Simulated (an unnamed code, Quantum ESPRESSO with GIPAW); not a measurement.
# Solid-state NMR of Ca3SiO5 by GIPAW, part 2 of 2

The task is to compute the NMR parameters of Ca3SiO5 site by site.

Quantum ESPRESSO with GIPAW; PBEsol.

So far. Step 3 (GIPAW: job nmr): An axis of order three or more runs through Si, O(2) and O(3), so two principal values coincide and the skew is ±1. In this run the largest span is that of O(2) (site symmetry 3m), with principal values 55.8, 117.5 and 117.5 ppm. On O(1) the most shielded direction lies 7° off its short bond to Si. On O(2) the least shielded direction lies along its short bond to Si.

## 4. Quadrupolar couplings

Level of this step: DFT, PBEsol, plane-wave PAW, default files, scalar-relativistic, field gradients (unnamed code).

43Ca and 17O have a quadrupole moment, which couples to the field gradient and broadens the lines. The gradient is a property of the ground-state density and needs no response; it is taken from a second code that counts the whole PAW charge. C_Q = eQV_zz/h, with Q = -0.0408 barn for 43Ca, -0.02558 barn for 17O.

This step: DFT, PBEsol, plane-wave PAW, default files (PAW set soft_2), scalar-relativistic, field gradients (unnamed code), on the same atoms.

Input file input.yaml:

```yaml
crystal:
  lattice:
    - [7.2509238333, 0.0, 0.0]
    - [-3.6254619167, 6.2794842406, 0.0]
    - [0.0, 0.0, 5.557785]
  atoms:
    - { symbol: Ca, position: [0.1501631731, 0.3003263561, 0.7682895466] }
    - { symbol: Ca, position: [0.6996736439, 0.8498368169, 0.7682895466] }
    - { symbol: Ca, position: [0.8498368169, 0.1501631731, 0.2682895466] }
    - { symbol: Ca, position: [0.1501631731, 0.8498368169, 0.7682895466] }
    - { symbol: Ca, position: [0.3003263561, 0.1501631731, 0.2682895466] }
    - { symbol: Ca, position: [0.8498368169, 0.6996736439, 0.2682895466] }
    - { symbol: Si, position: [0.33333333, 0.66666667, 0.2342554002] }
    - { symbol: Si, position: [0.66666667, 0.33333333, 0.7342554002] }
    - { symbol: O, position: [0.2090314492, 0.4180629083, 0.3331736694] }
    - { symbol: O, position: [0.5819370917, 0.7909685408, 0.3331736694] }
    - { symbol: O, position: [0.33333333, 0.66666667, 0.9338243179] }
    - { symbol: O, position: [0.2090314492, 0.7909685408, 0.3331736694] }
    - { symbol: O, position: [0.7909685408, 0.2090314492, 0.8331736694] }
    - { symbol: O, position: [0.66666667, 0.33333333, 0.4338243179] }
    - { symbol: O, position: [0.4180629083, 0.2090314492, 0.8331736694] }
    - { symbol: O, position: [0.0, 0.0, 0.5261896339] }
    - { symbol: O, position: [0.0, 0.0, 0.0261896339] }
    - { symbol: O, position: [0.7909685408, 0.5819370917, 0.8331736694] }
kpoints:
  mp_grid: { grid: [4, 4, 4] }
scf:
  occupations: { method: fixed }
hamiltonian:
  xc: pbesol
  pseudopotentials: { kind: paw, frozen_core: stored }
output:
  forces: false
  stress: false
  efg: { quadrupole_moments_barn: { Ca: -0.0408, O: -0.02558 } }
```

On the command line:

```
dft run input.yaml --threads 4 --pin off --max-ram 16384MiB --backend cpu --events-out ev --progress --plain --runs-dir out
```

The program printed:

```text
[... set-up, SCF cycles and energies left out ...]
--- PAW observables at the nuclei: V_zz in 10²¹ V/m², potentials from the cell's mean, atoms counted from 1 ---
  atom   1  Ca V_zz =    -2.481481   η = 0.7250   by run symmetry: allowed   C_q = +2.4481 MHz
  atom   2  Ca V_zz =    -2.481481   η = 0.7250   by run symmetry: allowed   C_q = +2.4481 MHz
  atom   3  Ca V_zz =    -2.481481   η = 0.7250   by run symmetry: allowed   C_q = +2.4481 MHz
  atom   4  Ca V_zz =    -2.481481   η = 0.7250   by run symmetry: allowed   C_q = +2.4481 MHz
  atom   5  Ca V_zz =    -2.481481   η = 0.7250   by run symmetry: allowed   C_q = +2.4481 MHz
  atom   6  Ca V_zz =    -2.481481   η = 0.7250   by run symmetry: allowed   C_q = +2.4481 MHz
  atom   7  Si V_zz =    +0.301836   η = 0.0000   by run symmetry: allowed
  atom   8  Si V_zz =    +0.301836   η = 0.0000   by run symmetry: allowed
  atom   9  O  V_zz =    +3.999700   η = 0.2121   by run symmetry: allowed   C_q = -2.4739 MHz
  atom  10  O  V_zz =    +3.999700   η = 0.2121   by run symmetry: allowed   C_q = -2.4739 MHz
  atom  11  O  V_zz =    +4.477773   η = 0.0000   by run symmetry: allowed   C_q = -2.7696 MHz
  atom  12  O  V_zz =    +3.999700   η = 0.2121   by run symmetry: allowed   C_q = -2.4739 MHz
  atom  13  O  V_zz =    +3.999700   η = 0.2121   by run symmetry: allowed   C_q = -2.4739 MHz
  atom  14  O  V_zz =    +4.477773   η = 0.0000   by run symmetry: allowed   C_q = -2.7696 MHz
  atom  15  O  V_zz =    +3.999700   η = 0.2121   by run symmetry: allowed   C_q = -2.4739 MHz
  atom  16  O  V_zz =    -2.201568   η = 0.0000   by run symmetry: allowed   C_q = +1.3617 MHz
  atom  17  O  V_zz =    -2.201568   η = 0.0000   by run symmetry: allowed   C_q = +1.3617 MHz
  atom  18  O  V_zz =    +3.999700   η = 0.2121   by run symmetry: allowed   C_q = -2.4739 MHz
[the lines on potentials at the nuclei are left out]
```

Elapsed: 4.8 s, on 4 threads of Arm Neoverse V1, shared host; peak memory 0.69 GiB; 18 s of CPU time.

Among nuclei of half-integer spin the second-order effect is largest for 43Ca on Ca (spin 7/2, C_Q 2.45 MHz): at 9.4 T it moves the centre of gravity of the MAS line by -25 ppm from δ_iso, and by a quarter of that at twice the field, by δ_Q = −(3/40)(C_Q/ν0)²(1 + η²/3)[I(I+1) − 3/4]/[I²(2I−1)²] × 10⁶ ppm with ν0 = 27.0 MHz.

## 5. From shieldings to shifts

A shielding is counted from the bare nucleus and a shift from a reference compound, with the opposite sign. A fitted line does better than one reference, as its slope takes up part of the functional's error.

To turn shieldings into shifts, lines fitted to measured solids are used. 29Si: δ = (325.3 − σ), zero at TMS, fitted to 10 measured values, from Al2Si2O5(OH)4, BaSiO3, CaAl2Si2H4O10, Li2Si2O5, LiAlSi2O6, Na2Si2O5, SiO2 and SrLi2SiO4, with a scatter of 1.6 ppm r.m.s., with σ taken with the shape term of a sphere (6.6 ppm here); 43Ca: δ = (1116 − σ) / 1.218, zero at aqueous Ca2+, fitted to 5 measured values, from CaCl2, CaCrO4, Ca(OH)2, CaSO4·2H2O and CaO, with a scatter of 6.0 ppm r.m.s., with σ taken with the shape term of a sphere (6.6 ppm here). Kinds of site that fitted badly were split off after the misses were seen, so the scatter is that of the points kept.

Covalently bonded atoms count as neighbours within 1.18 times the sum of their radii. Otherwise a cation's neighbours lie within 1.2 times its shortest bond (1.3 for large cations, each anion's radius taken off where they differ), and an anion's are the cations that count it.

| site | atom no. | atoms in cell | surroundings | bonds (Å) | δ_iso (ppm) | C_Q (MHz) | η_Q |
| --- | --- | --- | --- | --- | --- | --- | --- |
| Ca | 1 | 6 | CaO6 | 2.32 to 2.53 | 82 | 2.45 | 0.73 |
| Si | 7 | 2 | SiO4, Q0 | 1.66 to 1.67 | -67.8 | - | - |
| O(1) | 9 | 6 | non-bridging on Si; 4 neighbours | 1.66 to 2.53 | - | -2.47 | 0.21 |
| O(2) | 11 | 2 | non-bridging on Si; 4 neighbours | 1.67 to 2.48 | - | -2.77 | 0.00 |
| O(3) | 16 | 2 | bound to Ca6 | 2.32 to 2.37 | - | 1.36 | 0.00 |

By surroundings the O shieldings are 6-coordinate: -158.5; non-bridging on Si: 87.6 to 96.9 ppm.

Simulated spectrum, 29Si MAS at 12.5 kHz, 14.1 T (119.4 MHz), lines broadened by 0.8 ppm; rigid lattice, with dipolar and J couplings left out: a single narrow line at -67.8 ppm.

Simulated spectrum: 43Ca fast MAS, 14.1 T (40.5 MHz), central transition to second order, lines broadened by 3 ppm; rigid lattice, with dipolar and J couplings and satellite transitions left out.

δ (ppm), intensity and a bar:
```
     94.6       0.00 
     93.0       0.00 
     91.4       0.00 
     89.9       0.00 
     88.4       0.01 
     86.8       0.01 
     85.2       0.02 
     83.8       0.04 #
     82.2       0.15 ####
     80.6       0.33 ##########
     79.1       0.43 #############
     77.5       0.50 ###############
     75.9       0.58 #################
     74.4       0.70 #####################
     72.9       0.87 ##########################
     71.3       0.98 #############################
     69.8       1.00 ##############################
     69.7       1.00 ##############################
     68.3       0.89 ###########################
     66.7       0.57 #################
     65.1       0.40 ############
     63.6       0.34 ##########
     62.0       0.30 #########
     60.4       0.24 #######
     58.9       0.16 #####
     57.4       0.10 ###
     55.8       0.04 #
     54.2       0.01 
     52.7       0.01 
     51.2       0.00 
     49.6       0.00 
     48.1       0.00 
     46.5       0.00 
     44.9       0.00 
     43.5       0.00
```

Most prominent maxima (ppm: height): 69.8: 1.00.

Simulated spectrum: 17O fast MAS, 9.4 T (54.3 MHz), central transition to second order, lines broadened by 4.2 ppm; the axis counts ppm from the isotropic position of O(2), as −Δσ; rigid lattice, with dipolar and J couplings and satellite transitions left out.

offset (ppm), intensity and a bar:
```
      283       0.00 
      272       0.00 
      261       0.01 
      252       0.66 ####################
      250       0.54 ################
      240       0.01 
      229       0.00 
      218       0.00 
      208       0.00 
      197       0.00 
      186       0.00 
      176       0.00 
      166       0.00 
      155       0.00 
      144       0.00 
      134       0.00 
      123       0.00 
      112       0.00 
      102       0.00 
       91       0.00 
       80       0.00 
       70       0.00 
       59       0.00 
       49       0.00 
       38       0.00 
       28       0.00 
       17       0.01 
        6       0.48 ##############
        3       0.85 ##########################
       -4       0.75 ######################
       -7       1.00 ##############################
      -15       0.31 #########
      -26       0.13 ####
      -36       0.02 #
      -47       0.00 
      -57       0.00 
      -68       0.00
```

Most prominent maxima (ppm: height): 252: 0.66, 3: 0.85, -7: 1.00.

## 6. Summary of results

```json
{"29Si shift": "-67.8 ppm", "43Ca shift": "82 ppm", "43Ca size of C_Q": "2.45 MHz", "17O shielding without shape term": "-158.5, 87.6, 96.9 ppm", "17O size of C_Q": "1.36, 2.47, 2.77 MHz"}
```

29Si has one site (SiO4, Q0), with isotropic shift -67.8 ppm. 43Ca has one site (CaO6), with isotropic shift 82 ppm and C_Q 2.45 MHz. No sound run at another cutoff or mesh is at hand, so convergence rests on the f-sum rule and on experience with these files. Semilocal functionals place the empty 3d states of Ca too low, which is known to deshield neighbouring O too much. In PBE checks against another PAW code, field gradients made this way came out (cores as stored) 4 to 9 % larger on O (three silicas and corundum) and 6 % smaller on Al (corundum alone). This build of gipaw.x prints that it is not audited and that its numbers are no references by themselves. It also reports spline_ps as false although the input sets it; why was not traced. The field gradients use PAW files made for PBE. The sphere term behind these shifts is unreliable in hexagonal and trigonal cells, by up to a few ppm.

[Banner, clock, file and message-heading lines were taken out of the pw.x and gipaw.x logs.]

[Logs are printed without paths, hosts, clocks, repeated set-up lines and the standing remarks that a program may print on its own settings, such as how far it seeks lower states.]

[Hosts, paths, dates, database ids (printed as entryN), source tags and the programs' standing remarks are cut or masked in the printed files.]

[Where no reference line passes its bar on scatter, no shift is given, so a measured shift of this compound may stand uncompared.]

[This study's Quantum ESPRESSO runs used a patched development version (8.0dev).]
